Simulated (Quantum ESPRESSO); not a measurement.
# PrZn: which magnetic order is lowest

A self-consistent run ends on one state, which hangs on the start. Several orders of PrZn are started in Quantum ESPRESSO and their energies compared.

Calculated with Quantum ESPRESSO 7.5; PBE with U = 7.5 eV on Pr f (atomic projectors); plane waves with SSSP 1.3 efficiency PBE potentials, no spin-orbit coupling.

This is a report of a sequence of runs, with most program output left out.

## Step 1: Set-up

Symmetry: Pm-3m, No. 221, cubic system. Conventional cell: a = 3.692 Å, b = 3.692 Å, c = 3.692 Å, α = 90.00°, β = 90.00°, γ = 90.00°. Nearest to Pr lie 8 Zn at 3.20 Å. Nearest to Zn lie 8 Pr at 3.20 Å. Farther neighbours are not listed.

The cell comes from the Crystallography Open Database.

## Step 2: Run 1, typed as ferro +

The signs are those of the starting moments on the seeded atoms, the atoms that are given a moment.

pw.in

```
&CONTROL
  calculation = 'scf'
  prefix = 'pwscf'
  outdir = './tmp'
  pseudo_dir = './pseudo'
  disk_io = 'nowf'
/
&SYSTEM
  ibrav = 0
  celldm(1) = 8
  nat = 2
  ntyp = 2
  ecutwfc = 50
  ecutrho = 400
  nbnd = 25
  occupations = 'smearing'
  smearing = 'fd'
  degauss = 0.00367493
  nspin = 2
  starting_magnetization(1) = 0.1538
  starting_magnetization(2) = 0
/
&ELECTRONS
  conv_thr = 4d-09
  electron_maxstep = 150
  mixing_beta = 0.3
/
ATOMIC_SPECIES
Pr    140.9077 Pr.paw.z_13.atompaw.wentzcovitch.v1.2.upf
Zn     65.3800 Zn_pbe_v1.uspp.F.UPF
CELL_PARAMETERS alat
   0.8721086065148    0.0000000000000    0.0000000000000
   0.0000000000000    0.8721086065148    0.0000000000000
   0.0000000000000    0.0000000000000    0.8721086065148
ATOMIC_POSITIONS crystal
Pr      0.0000000000    0.0000000000    0.0000000000
Zn      0.5000000000    0.5000000000    0.5000000000
K_POINTS automatic
8 8 8 0 0 0
HUBBARD {atomic}
U Pr-4f 7.5000
```

Launch:

```
$ OMP_NUM_THREADS=1 mpirun -n 2 pw.x -nk 2 -in pw.in > pw.out
```

Elapsed: 79 s, on 2 MPI ranks of Arm Neoverse V2, shared host; peak memory 0.63 GiB.

Spin moment in the atom's sphere by atom:

| atom | spin moment in the atom's sphere (μB) |
| --- | --- |
| Pr1 | 2.51 |
| Zn2 | 0.06 |

Numbers from this step:

* smearing term TS: 0.09729 eV
* magnetization: 2.878 μB
* absolute magnetization: 2.879 μB
* final state: ferromagnetic

## Step 3: Run 2, typed as antiferro q=(1/2,1/2,1/2) +−

This order needs a doubled cell of 4 atoms. The wavevector q is in fractions of the reciprocal vectors of the crystal's primitive cell, as the cells of these inputs are built from it; moments change sign between cells as cos(2π q·R).

pw.in

```
&CONTROL
  calculation = 'scf'
  prefix = 'pwscf'
  outdir = './tmp'
  pseudo_dir = './pseudo'
  disk_io = 'nowf'
/
&SYSTEM
  ibrav = 0
  celldm(1) = 8
  nat = 4
  ntyp = 3
  ecutwfc = 50
  ecutrho = 400
  nbnd = 43
  occupations = 'smearing'
  smearing = 'fd'
  degauss = 0.00367493
  nspin = 2
  starting_magnetization(1) = 0.1538
  starting_magnetization(2) = -0.1538
  starting_magnetization(3) = 0
/
&ELECTRONS
  conv_thr = 8d-09
  electron_maxstep = 150
  mixing_beta = 0.3
/
ATOMIC_SPECIES
Pr1   140.9077 Pr.paw.z_13.atompaw.wentzcovitch.v1.2.upf
Pr2   140.9077 Pr.paw.z_13.atompaw.wentzcovitch.v1.2.upf
Zn     65.3800 Zn_pbe_v1.uspp.F.UPF
CELL_PARAMETERS alat
   1.7442172130296    0.0000000000000    0.0000000000000
   0.8721086065148    0.8721086065148    0.0000000000000
   0.8721086065148    0.0000000000000    0.8721086065148
ATOMIC_POSITIONS crystal
Pr1     0.0000000000    0.0000000000    0.0000000000
Pr2     0.5000000000    0.0000000000    0.0000000000
Zn      0.7500000000    0.5000000000    0.5000000000
Zn      0.2500000000    0.5000000000    0.5000000000
K_POINTS automatic
4 8 8 0 0 0
HUBBARD {atomic}
U Pr1-4f 7.5000
U Pr2-4f 7.5000
```

Elapsed: 11 min, on 2 MPI ranks; peak memory 1.2 GiB.

Spin moment in the atom's sphere by atom:

| atom | spin moment in the atom's sphere (μB) |
| --- | --- |
| Pr1 | 2.70 |
| Pr2 | -2.70 |
| Zn3 | 0.00 |
| Zn4 | 0.00 |

Numbers from this step:

```yaml
smearing_term_ts: 0.03907 eV
magnetization: 0 μB
absolute_magnetization: 5.687 μB
final_state: antiferromagnetic
```

## Step 4: Run 3, typed as antiferro q=(0,0,1/2) +−

This order needs a doubled cell of 4 atoms.

pw.in, as its differences from that of step 3:

```diff
@@ -33,12 +33,12 @@
 CELL_PARAMETERS alat
-   1.7442172130296    0.0000000000000    0.0000000000000
-   0.8721086065148    0.8721086065148    0.0000000000000
-   0.8721086065148    0.0000000000000    0.8721086065148
+   0.8721086065148    0.0000000000000    0.0000000000000
+   0.0000000000000    0.8721086065148    0.0000000000000
+   0.0000000000000    0.0000000000000    1.7442172130296
 ATOMIC_POSITIONS crystal
 Pr1     0.0000000000    0.0000000000    0.0000000000
-Pr2     0.5000000000    0.0000000000    0.0000000000
-Zn      0.7500000000    0.5000000000    0.5000000000
-Zn      0.2500000000    0.5000000000    0.5000000000
+Pr2     0.0000000000    0.0000000000    0.5000000000
+Zn      0.5000000000    0.5000000000    0.2500000000
+Zn      0.5000000000    0.5000000000    0.7500000000
 K_POINTS automatic
-4 8 8 0 0 0
+8 8 4 0 0 0
 HUBBARD {atomic}
```

Run time: 12 min. Hardware: 2 MPI ranks; peak memory 1.4 GiB; 24 min of CPU time.

Spin moment in the atom's sphere by atom:

| atom | spin moment in the atom's sphere (μB) |
| --- | --- |
| Pr1 | 2.14 |
| Pr2 | -2.12 |
| Zn3 | 0.01 |
| Zn4 | 0.01 |

Read from the output:

```
smearing term TS       : 0.04674 eV
magnetization          : 0.05 μB
absolute magnetization : 4.692 μB
final state            : antiferromagnetic
```

## Step 5: Run 4, typed as antiferro q=(0,1/2,1/2) +−

The cell is doubled to 4 atoms to hold this order.

pw.in, as its differences from that of step 4:

```diff
@@ -34,11 +34,11 @@
    0.8721086065148    0.0000000000000    0.0000000000000
-   0.0000000000000    0.8721086065148    0.0000000000000
-   0.0000000000000    0.0000000000000    1.7442172130296
+   0.0000000000000    1.7442172130296    0.0000000000000
+   0.0000000000000    0.8721086065148    0.8721086065148
 ATOMIC_POSITIONS crystal
 Pr1     0.0000000000    0.0000000000    0.0000000000
-Pr2     0.0000000000    0.0000000000    0.5000000000
-Zn      0.5000000000    0.5000000000    0.2500000000
-Zn      0.5000000000    0.5000000000    0.7500000000
+Pr2     0.0000000000    0.5000000000    0.0000000000
+Zn      0.5000000000    0.0000000000    0.5000000000
+Zn      0.5000000000    0.5000000000    0.5000000000
 K_POINTS automatic
-8 8 4 0 0 0
+8 4 8 0 0 0
 HUBBARD {atomic}
```

Elapsed: 21 min, on 2 MPI ranks; peak memory 1.4 GiB.

Residual by cycle:

cycle, log10 residual and a bar from the least value:
```
        1        1.3 ##########################
        8        1.4 ############################
       15        1.7 ##############################
       22        1.4 ###########################
       29        0.7 #####################
       36        1.0 ########################
       43        0.8 ######################
       50        0.8 #####################
       57       -0.2 ############
       64       -1.3 #
       71       -0.8 ######
       78       -1.5
```

The run was cut off at its time limit.

After 78 cycles the residual stands at 0.033.

## Step 6: Run 5, typed as no spin polarisation

pw.in

```
&CONTROL
  calculation = 'scf'
  prefix = 'pwscf'
  outdir = './tmp'
  pseudo_dir = './pseudo'
  disk_io = 'nowf'
/
&SYSTEM
  ibrav = 0
  celldm(1) = 8
  nat = 2
  ntyp = 2
  ecutwfc = 50
  ecutrho = 400
  nbnd = 24
  occupations = 'smearing'
  smearing = 'fd'
  degauss = 0.00367493
/
&ELECTRONS
  conv_thr = 4d-09
  electron_maxstep = 150
  mixing_beta = 0.3
/
ATOMIC_SPECIES
Pr    140.9077 Pr.paw.z_13.atompaw.wentzcovitch.v1.2.upf
Zn     65.3800 Zn_pbe_v1.uspp.F.UPF
CELL_PARAMETERS alat
   0.8721086065148    0.0000000000000    0.0000000000000
   0.0000000000000    0.8721086065148    0.0000000000000
   0.0000000000000    0.0000000000000    0.8721086065148
ATOMIC_POSITIONS crystal
Pr      0.0000000000    0.0000000000    0.0000000000
Zn      0.5000000000    0.5000000000    0.5000000000
K_POINTS automatic
8 8 8 0 0 0
HUBBARD {atomic}
U Pr-4f 7.5000
```

Wall time 58 s (2 MPI ranks); peak memory 0.57 GiB; 1.9 min of CPU time.

Numbers from this step:

- smearing term TS: 0.1348 eV
- final state: non-magnetic (no spin polarisation)

## Step 7: Energies of the orders

An order is kept where moments of 0.15 μB or more survive with the typed signs; meshes match where a doubled cell samples the same k points as the first cell.

Orders:

| start | final state | typed order kept | energy over the lowest (meV a seeded atom) | largest site moment (μB) | net moment (μB a cell of the first run) | mesh matched | CPU time (s) |
| --- | --- | --- | --- | --- | --- | --- | --- |
| ferro + | ferromagnetic | yes | 3129 | 2.514 | 2.878 | yes | 156.9 |
| antiferro q=(1/2,1/2,1/2) +- | antiferromagnetic | yes | 886.2 | 2.698 | 0 | yes | 1272 |
| antiferro q=(0,0,1/2) +- | antiferromagnetic | yes | 0 | 2.138 | 0.02507 | yes | 1423 |
| no spin polarisation | non-magnetic | - | 5920 | 0 | 0 | yes | 114.9 |

## Step 8: Fillings of the first corrected shells

| start | type | spin | occupation numbers |
| --- | --- | --- | --- |
| ferro + | Pr | up | 0.003 0.003 0.003 0.590 0.617 0.617 0.617 |
| ferro + | Pr | down | 0.002 0.002 0.002 0.003 0.003 0.003 0.003 |
| antiferro q=(1/2,1/2,1/2) +- | Pr1 | up | 0.002 0.002 0.002 0.003 0.918 0.918 0.918 |
| antiferro q=(1/2,1/2,1/2) +- | Pr1 | down | 0.002 0.002 0.002 0.003 0.003 0.003 0.003 |
| antiferro q=(1/2,1/2,1/2) +- | Pr2 | up | 0.002 0.002 0.002 0.003 0.003 0.003 0.003 |
| antiferro q=(1/2,1/2,1/2) +- | Pr2 | down | 0.002 0.002 0.002 0.003 0.918 0.918 0.918 |
| antiferro q=(0,0,1/2) +- | Pr1 | up | 0.002 0.003 0.005 0.005 0.005 0.999 0.999 |
| antiferro q=(0,0,1/2) +- | Pr1 | down | 0.002 0.002 0.002 0.003 0.004 0.004 0.004 |
| antiferro q=(0,0,1/2) +- | Pr2 | up | 0.002 0.002 0.002 0.003 0.004 0.004 0.004 |
| antiferro q=(0,0,1/2) +- | Pr2 | down | 0.002 0.003 0.004 0.004 0.005 0.999 0.999 |

## Step 9: Outcome

```
moments, largest by run                         : 2.51, 2.70, 2.14, 0 μB
spread of the energies of the runs with moments : 3129 meV a seeded atom
```

Under a U these runs seem to end in unlike orbital states: the fillings of their corrected shells differ, or their energies lie too far apart for exchange alone. The differences are then no exchange energies, and the ranking says little of the magnetic order. Seeding all runs from one set of occupation matrices is the usual remedy. Open 4f shells have many stationary orbital fillings, so the state need not be the lowest, and spin-only moments miss the orbital part.

[Logs and program files are shortened in this print: banners, set-up blocks, solver, clock and traceback lines can be left out without a mark of their own.]

[Logs are printed without paths, hosts, clocks, repeated set-up lines and the standing remarks that a program may print on its own settings, such as how far it seeks lower states.]

[Hosts, paths, dates, database ids (printed as entryN), source tags and the programs' standing remarks are cut or masked in the printed files.]

[Where a cell is said to come from a database of computed structures, the database is the Materials Project.]
